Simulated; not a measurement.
# Magnetic state of hypothetical MnTlO2 from several starts, part 2 of 2

A self-consistent run ends on one state, which hangs on the start. Several orders of hypothetical MnTlO2 are therefore started and their energies compared.

Plane-wave spin-polarised DFT; first run at LDA with U = 4 eV on Mn d; each input names its own settings.

So far: Set-up; Coarse relaxation; Relaxation.

## 4. Start 1: ferro +

Level of this step: LDA with U = 4 eV on Mn d; plane-wave spin-polarised DFT, collinear, default PAW files, self-consistent single point.

The first start has every moment pointing the same way.

Input file input.yaml:

```yaml
crystal:
  lattice:
    - [3.05042748, -2.4e-07, 0.0]
    - [-1.52521353, 2.64174782, 0.0]
    - [0.0, 0.0, 6.50788396]
  atoms:
    - { symbol: Mn, position: [0.0, 0.0, 0.5], spin: 4.5 }
    - { symbol: Tl, position: [0.0, 0.0, 0.0] }
    - { symbol: O, position: [0.66666667, 0.33333333, 0.6506082] }
    - { symbol: O, position: [0.33333333, 0.66666667, 0.3493918] }
magnetization:
  spin_polarized: true
kpoints:
  mp_grid: { grid: [8, 8, 4] }
hamiltonian:
  xc: lda
  hubbard: { sites: [{ species: Mn, l: d, u_eff: 4.0 }] }
scf:
  occupations: { method: fermi_dirac, width: 0.1 }
checkpoint:
  write: ground.run
  compress: false
  write_wavefunctions: false
  write_every: 100000
output:
  write_density: true
  write_potential: true
  elf: true
  volumetric_format: npy
```

Started as:

```bash
dft run input.yaml --threads 2 --pin off --max-ram 5120MiB --backend cpu --events-out ev --progress --plain --runs-dir out
```

Numbers of over 12 decimals in the logs are rounded to 6 here.

Log:

```text
[...]
Crystal: 4 atoms, lattice volume = 52.444 Å³
Basis set: ecut = 420 eV, 1005 PW (Γ)
Bands: 27, of which v1, the nominal top of the filled ones, is band 20 counted from 1 (19 counted from 0)
Symmetry: 12 space group operations
[...]
k-points: 35 of 256
[...]
Starting moments: Σ|m| = 4.5 μB on 1 of 4 sites
[...]
SCF iter   1: F=—  HF=-16097.538224 eV  |F-HF|=—  |Δ(HF+E_count)|=         —  Δρ=8.38e-2 (↑8.38e-2 ↓6.01e-2)  dr2=1.39e1  dr2_m=4.26e-1  M=3.320 μB ∫|m|=4.528 μB  β_m=0.30  ethr=3.10e-3  ⟨swp⟩=5.9  Hψ=7487  notcnv=0
[...]
SCF iter  10: F=—  HF=-16095.673187 eV  |F-HF|=—  |Δ(HF+E_count)|=   1.09e-3  Δρ=8.64e-4 (↑8.64e-4 ↓3.16e-4)  dr2=2.23e-4  dr2_m=1.55e-4  M=3.826 μB ∫|m|=4.339 μB  β_m=0.30  ethr=2.92e-6  ⟨swp⟩=2.0  Hψ=2412  notcnv=0  defer=56
[...]
spin-set hold released at iteration 10 (site moments contracting): the magnetisation degrees of freedom join the quasi-Newton model from the next iteration; the mixer history was flushed
SCF iter  11: F=—  HF=-16095.673755 eV  |F-HF|=—  |Δ(HF+E_count)|=   5.68e-4  Δρ=5.48e-4 (↑5.48e-4 ↓3.42e-4)  dr2=7.00e-5  dr2_m=8.93e-5  M=3.827 μB ∫|m|=4.337 μB  β_m=0.65  ethr=5.57e-7  ⟨swp⟩=1.0  Hψ=1842  notcnv=0  defer=56
[...]
SCF iter  17: F=-16095.674417 eV  HF=-16095.674417 eV  |F-HF|=2.18e-9  |Δ(HF+E_count)|=   5.54e-9  Δρ=2.35e-6 (↑2.35e-6 ↓8.70e-7)  dr2=3.98e-9  dr2_m=4.22e-10  M=3.828 μB ∫|m|=4.323 μB  ethr=1.09e-10  ⟨swp⟩=1.0  Hψ=4733  notcnv=0
SCF 1 converged in 17 iterations: F = -16095.674417 eV  dr2 = 3.98e-9
[...]
Symmetry: 4 space group operations
k-points: 78 of 256
[...]
SCF iter   1: F=—  HF=-16095.199957 eV  |F-HF|=—  |Δ(HF+E_count)|=         —  Δρ=4.68e-2 (↑4.68e-2 ↓6.93e-4)  dr2=6.55e-1  dr2_m=2.64e-1  M=3.781 μB ∫|m|=3.891 μB  ethr=2.50e-6  ⟨swp⟩=1.2  Hψ=28112  notcnv=0
[...]
SCF iter   7: F=-16095.674417 eV  HF=-16095.674417 eV  |F-HF|=7.17e-10  |Δ(HF+E_count)|=    0.00e0  Δρ=9.52e-7 (↑8.13e-7 ↓9.52e-7)  dr2=6.94e-10  dr2_m=5.85e-11  M=3.828 μB ∫|m|=4.323 μB  ethr=1.75e-12  ⟨swp⟩=1.1  Hψ=14635  notcnv=0
SCF 2 converged in 7 iterations: F = -16095.674417 eV  dr2 = 6.94e-10
SCF iter   1: F=—  HF=-16095.202534 eV  |F-HF|=—  |Δ(HF+E_count)|=         —  Δρ=4.71e-2 (↑4.71e-2 ↓8.20e-4)  dr2=6.70e-1  dr2_m=2.67e-1  M=3.773 μB ∫|m|=3.891 μB  ethr=2.50e-6  ⟨swp⟩=1.2  Hψ=28110  notcnv=0
[...]
SCF iter   8: F=-16095.674417 eV  HF=-16095.674417 eV  |F-HF|=3.27e-9  |Δ(HF+E_count)|=  2.18e-11  Δρ=2.10e-6 (↑1.67e-6 ↓2.10e-6)  dr2=4.13e-9  dr2_m=5.74e-10  M=3.828 μB ∫|m|=4.323 μB  ethr=1.04e-11  ⟨swp⟩=1.3  Hψ=13255  notcnv=0
SCF 3 converged in 8 iterations: F = -16095.674417 eV  dr2 = 4.13e-9
SCF iter   1: F=—  HF=-16093.688164 eV  |F-HF|=—  |Δ(HF+E_count)|=         —  Δρ=2.08e-2 (↑2.08e-2 ↓4.88e-4)  dr2=5.81e-2  dr2_m=5.18e-2  M=3.861 μB ∫|m|=4.252 μB  ethr=2.50e-6  ⟨swp⟩=1.3  Hψ=12667  notcnv=0
[...]
SCF iter   5: F=-16095.674417 eV  HF=-16095.674417 eV  |F-HF|=1.40e-9  |Δ(HF+E_count)|=  1.44e-10  Δρ=3.24e-6 (↑3.24e-6 ↓1.45e-6)  dr2=2.52e-9  dr2_m=2.06e-9  M=3.828 μB ∫|m|=4.323 μB  ethr=6.21e-12  ⟨swp⟩=1.5  Hψ=6860  notcnv=0
SCF 4 converged in 5 iterations: F = -16095.674417 eV  dr2 = 2.52e-9
an SCF from another whole filling of 1 corrected shell (1 electron), with 8 of the crystal's symmetry operations given up (78 k-points in place of 35), reached no lower state that the run goes on to. This is no proof of a minimum. Whole fillings of corrected shells: 3 of 3 tried, 0 with no close
SCF converged after 17 iterations
an eigenvalue changed by more than its tolerance at an iteration that met the thresholds in force, so the SCF went on 1 time: the last check found none over its tolerance
Magnetization: 3.8279 μB (21.9140 up, 18.0860 down)
Absolute magnetization: 4.3237 μB (∫|ρ↑−ρ↓|, with the PAW one-centre terms)
[...]
Per-site moments (μB) at R_I (Å): [(3.463389, 0.831408), (0.033581, 1.186386), (-0.115653, 0.831408), (-0.115653, 0.831408)]
Free energy (F): -16095.674417 eV
[...]
Internal energy: -16095.616206 eV  (E = F + TS)
E sigma→0 (E₀):  -16095.645312 eV
Entropy (-TS):   -0.058212 eV (-14.553 meV/atom)
Fermi energy:    11.788977 eV
[...]
--- Band table (eV; the first three rows and the last of 70) ---
  k-point 0 ↑: bands = [... 16 lower, 7.0466, 7.9899, 9.4801, 9.4801, 9.6599, 12.5800, 12.5800, 14.7334, ... 3 higher]
  k-point 1 ↑: bands = [... 16 lower, 7.0432, 8.7151, 9.4950, 9.4950, 9.7961, 12.5704, 12.5704, 13.9702, ... 3 higher]
  k-point 2 ↑: bands = [... 16 lower, 7.0399, 9.1129, 9.5086, 9.5086, 10.2033, 12.5608, 12.5608, 13.1815, ... 3 higher]
  k-point 34 ↓: bands = [... 16 lower, 8.4631, 10.0289, 12.1474, 13.9946, 14.7302, 14.8577, 14.8767, 15.6672, ... 3 higher]
Occupation matrices written to <dir>
```

Run time: 1.9 min. Hardware: 2 threads of Arm Neoverse V1, shared host; peak memory 0.83 GiB.

Site moment by atom:

```tsv
atom	site moment (μB)
Mn1	3.46
Tl2	0.03
O3	-0.12
O4	-0.12
```

The run ends ferromagnetic, with moments up to 3.46 μB.

Spin density in the ac plane at fractional y = 0.000, with atoms of Mn and Tl within 0.2 Å of it.

Ten even steps from '0' (0.0 e/Å³) to '9' (7.8 e/Å³), each cell a mean:
```
0000000000000000
0000000000000000
0000000000000000
0000000000000000
0000000000000000
0000000000000000
0000000000000000
0000000000000000
0000000000000000
1100000000000001
6421000000000124
9741000000000147
7631000000000136
2210000000000012
0000000000000000
0000000000000000
0000000000000000
0000000000000000
0000000000000000
0000000000000000
0000000000000000
0000000000000000
0000000000000000
0000000000000000
```
Columns run along a (3.1 Å), rows up along c (6.5 Å). Atoms in or near the plane, at fractional coordinates: Mn at (0.00, 0.50), Tl at (0.00, 0.00).

Valence density in the ac plane at fractional y = 0.000, with atoms of Mn and Tl within 0.2 Å of it. It is the smooth field of the valence electrons, not physical close to the nuclei.

Ten steps, logarithmic in the rise over the least value, from '_' (0 e/Å³) to '@' (27 e/Å³), each cell a mean:
```
##****++--::..______..::--++****
++++++==--::..______..::--==++++
====--::....__________....::--==
::::....__________________....::
________________________________
________________________________
______________......____________
__________..............________
--::::......................::::
**++==--..................--==++
%%%%##++::..............::++##%%
@@@@%%**--....______....--**%%@@
@@@@##++--....______....--++##@@
##**++--::..............::--++**
----::......................::--
....______..............______..
____________..........__________
________________________________
________________________________
........__________________......
------::..______________..::----
++++==--::....______....::--==++
******++--::..______..::--++****
####**++==::..______..::==++**##
```
Columns run along a (3.1 Å), rows up along c (6.5 Å). Atoms in or near the plane, at fractional coordinates: Mn at (0.00, 0.50), Tl at (0.00, 0.00).

ELF in the ac plane at fractional y = 0.000, with atoms of Mn and Tl within 0.2 Å of it. It is the smooth field of the valence electrons, not physical close to the nuclei.

Ten even steps from '0' (0.01) to '9' (0.90), each cell a mean:
```
0002443222344200
1124433212334421
4444332111233444
4433211000112334
2211100111001112
0000112333211000
0001134565431100
1111246676642111
3211135666531112
6542113454311245
9874211222112478
9986310111013689
9975211111112579
7653112444211356
3321135666531123
1111246676642111
0001235666532100
0000123444321000
1111001111100111
3332210000012233
4444321101123444
2234432212234432
0013443222344310
0002443222344200
```
Columns run along a (3.1 Å), rows up along c (6.5 Å). Atoms in or near the plane, at fractional coordinates: Mn at (0.00, 0.50), Tl at (0.00, 0.00).

## 5. Order 2, typed as antiferro q=(0,1/2,0) +−

Wavevectors q are in fractions of the reciprocal vectors of the first cell as typed.

Now an order with opposed moments, at the same cutoff and smearing.

To compare like with like, the orbital state of the lowest run so far is carried over.

The cell is doubled to 8 atoms to hold this order.

Input file input.yaml:

```yaml
crystal:
  lattice:
    - [3.05042748, -2.4e-07, 0.0]
    - [-3.05042706, 5.28349564, 0.0]
    - [0.0, 0.0, 6.50788396]
  atoms:
    - { symbol: Mn, position: [0.0, 0.0, 0.5], spin: 4.5 }
    - { symbol: Mn, position: [0.0, 0.5, 0.5], spin: -4.5 }
    - { symbol: Tl, position: [0.0, 0.0, 0.0] }
    - { symbol: Tl, position: [0.0, 0.5, 0.0] }
    - { symbol: O, position: [0.66666667, 0.166666665, 0.6506082] }
    - { symbol: O, position: [0.66666667, 0.666666665, 0.6506082] }
    - { symbol: O, position: [0.33333333, 0.333333335, 0.3493918] }
    - { symbol: O, position: [0.33333333, 0.833333335, 0.3493918] }
magnetization:
  spin_polarized: true
kpoints:
  mp_grid: { grid: [8, 4, 4] }
hamiltonian:
  xc: lda
  hubbard:
    occupation_matrices:
      a0_more:
        matrix:
          - [0.9913, 0.0, 0.0, 0.0, 0.0]
          - [0.0, 0.8644, 0.0, 0.0, 0.115]
          - [0.0, 0.0, 0.8644, 0.115, 0.0]
          - [0.0, 0.0, 0.115, 0.8911, 0.0]
          - [0.0, 0.115, 0.0, 0.0, 0.8911]
      a0_less:
        matrix:
          - [0.0617, 0.0, 0.0, 0.0, 0.0]
          - [0.0, 0.1375, 0.0, 0.0, -0.0683]
          - [0.0, 0.0, 0.1375, -0.0683, 0.0]
          - [0.0, 0.0, -0.0683, 0.1269, 0.0]
          - [0.0, -0.0683, 0.0, 0.0, 0.1269]
    sites:
      - { site: 0, l: d, u_eff: 4.0, starting_ns: [{ spin: up, occupation_matrix: a0_more }, { spin: down, occupation_matrix: a0_less }] }
      - { site: 1, l: d, u_eff: 4.0, starting_ns: [{ spin: up, occupation_matrix: a0_less }, { spin: down, occupation_matrix: a0_more }] }
scf:
  occupations: { method: fermi_dirac, width: 0.1 }
  lower_state_search: "off"
checkpoint:
  write: ground.run
  compress: false
  write_wavefunctions: false
  write_every: 100000
```

Log:

```text
[...]
Crystal: 8 atoms, lattice volume = 104.887 Å³
Basis set: ecut = 420 eV, 2027 PW (Γ)
Bands: 54, of which v1, the nominal top of the filled ones, is band 40 counted from 1 (39 counted from 0)
Symmetry: 4 space group operations
[...]
k-points: 46 of 128
[...]
Starting moments: Σ|m| = 9 μB on 2 of 8 sites
Starting magnetic order: antiferromagnet; a translation exchanges its spin sublattices: spin-degenerate at every k-point
[...]
the translation (0, 0.5, 0) carries every atom to within crystal.symmetry.tolerance of an atom of its element with the starting moment reversed, but both spin channels are solved: the dense FFT box has an odd point count along it
SCF iter   1: F=—  HF=-32195.368530 eV  |F-HF|=—  |Δ(HF+E_count)|=         —  Δρ=7.25e-2 (↑7.25e-2 ↓7.25e-2)  dr2=2.79e1  dr2_m=8.74e-1  M=-0.000 μB ∫|m|=8.320 μB  β_m=0.30  ethr=3.10e-3  ⟨swp⟩=5.9  Hψ=18086  notcnv=0  defer=70
[...]
SCF iter  23: F=-32191.200924 eV  HF=-32191.200924 eV  |F-HF|=4.41e-8  |Δ(HF+E_count)|=   5.94e-8  Δρ=2.84e-6 (↑2.84e-6 ↓2.00e-6)  dr2=4.71e-8  dr2_m=1.49e-9  M=-0.000 μB ∫|m|=8.242 μB  ethr=2.47e-11  ⟨swp⟩=1.0  Hψ=13838  notcnv=0
SCF 1 converged in 23 iterations: F = -32191.200924 eV  dr2 = 4.71e-8
[...]
SCF converged after 23 iterations
[...]
Magnetization: -0.0000 μB (40.0000 up, 40.0000 down)
Absolute magnetization: 8.2718 μB (∫|ρ↑−ρ↓|, with the PAW one-centre terms)
[...]
Per-site moments (μB) at R_I (Å): [(3.388715, 0.831408), (-3.388722, 0.831408), (-0.00381862, 1.186386), (0.00381827, 1.186386), (0.00181541, 0.831408), (-0.00181753, 0.831408), (-0.00181753, 0.831408), (0.00181541, 0.831408)]
Free energy (F): -32191.200924 eV
[...]
Internal energy: -32191.074397 eV  (E = F + TS)
E sigma→0 (E₀):  -32191.137661 eV
Entropy (-TS):   -0.126527 eV (-15.816 meV/atom)
Fermi energy:    11.736300 eV
[...]
--- Specified on-site occupations, and those of the state reported ---
  electrons in the specified blocks: 10.1856 specified, 10.2004 found
  site 0 (l=d) ↑: largest change of an orbital's occupation 0.1035; electrons 4.5023 specified, 4.4642 found; spectral distance 0.1209
  site 1 (l=d) ↓: largest change of an orbital's occupation 0.1035; electrons 4.5023 specified, 4.4642 found; spectral distance 0.1209
[...]
Occupation matrices written to <dir>
```

Run time: 42 s. Hardware: 2 threads; peak memory 0.74 GiB.

Site moment by atom:

```tsv
atom	site moment (μB)
Mn1	3.39
Mn2	-3.39
Tl3	0.00
Tl4	0.00
O5	0.00
O6	0.00
O7	0.00
O8	0.00
```

The program warns that the typed orbital occupations were not kept in this run.

The run ends antiferromagnetic, with moments up to 3.39 μB, 18.5 meV an atom above the first run in free energy.

## 6. Energies of the orders

Lowest of the starts tried; no proof of the ground state. Ranking, by row:

```tsv
typed order	final state	order kept	energy over the lowest (meV an atom)	energy (meV a magnetic atom)	largest moment (μB)	net moment (μB a cell)	atoms
ferro +	ferromagnetic	yes	0	0	3.463	3.828	4
antiferro q=(0,1/2,0) +-	antiferromagnetic	yes	18.49	73.95	3.389	0	8
```

## 7. Results

```json
{
 "lowest state found": "ferromagnetic (typed ferro +)",
 "largest site moment in that state": "3.46 μB",
 "net moment a cell in that state": "3.83 μB",
 "next state": "antiferromagnetic, 74.0 meV a magnetic atom higher"
}
```

In words: Of the runs that finished, the ferromagnetic state from the start «ferro +» lies lowest, with moments up to 3.46 μB, 74 meV a magnetic atom below the next, an antiferromagnetic state. The moments on Mn change by no more than 3 % between the orders, so they keep their size. Some runs did not keep the orbital occupations they were started from; how far that moves their energies was not tested. Over both relaxations the volume changed by -33.5 %. The shortest Mn–Mn distance went from 3.61 to 3.05 Å.

What this leaves open: Only free energies at a smearing of 0.1 eV are compared; with states at the Fermi level the differences shift at zero width. Only the starts of this study were tried, which is no proof of the ground state: further patterns and wavevectors are not in the ranking. This state has no gap, for one spin at least. Whether the real crystal is a metal was not checked: correlation or a distortion that this level or cell lacks can open a gap in such compounds, and a U can create order in a metal. The compound is invented; its stability against other structures was not tested.

[Logs and program files are shortened in this print: banners, set-up blocks, solver, clock and traceback lines can be left out without a mark of their own.]

[Logs are printed without paths, hosts, clocks, repeated set-up lines and the standing remarks that a program may print on its own settings, such as how far it seeks lower states.]

[Hosts, paths, dates, database ids (printed as entryN), source tags and the programs' standing remarks are cut or masked in the printed files.]

[Where a cell is said to come from a database of computed structures, the database is the Materials Project.]
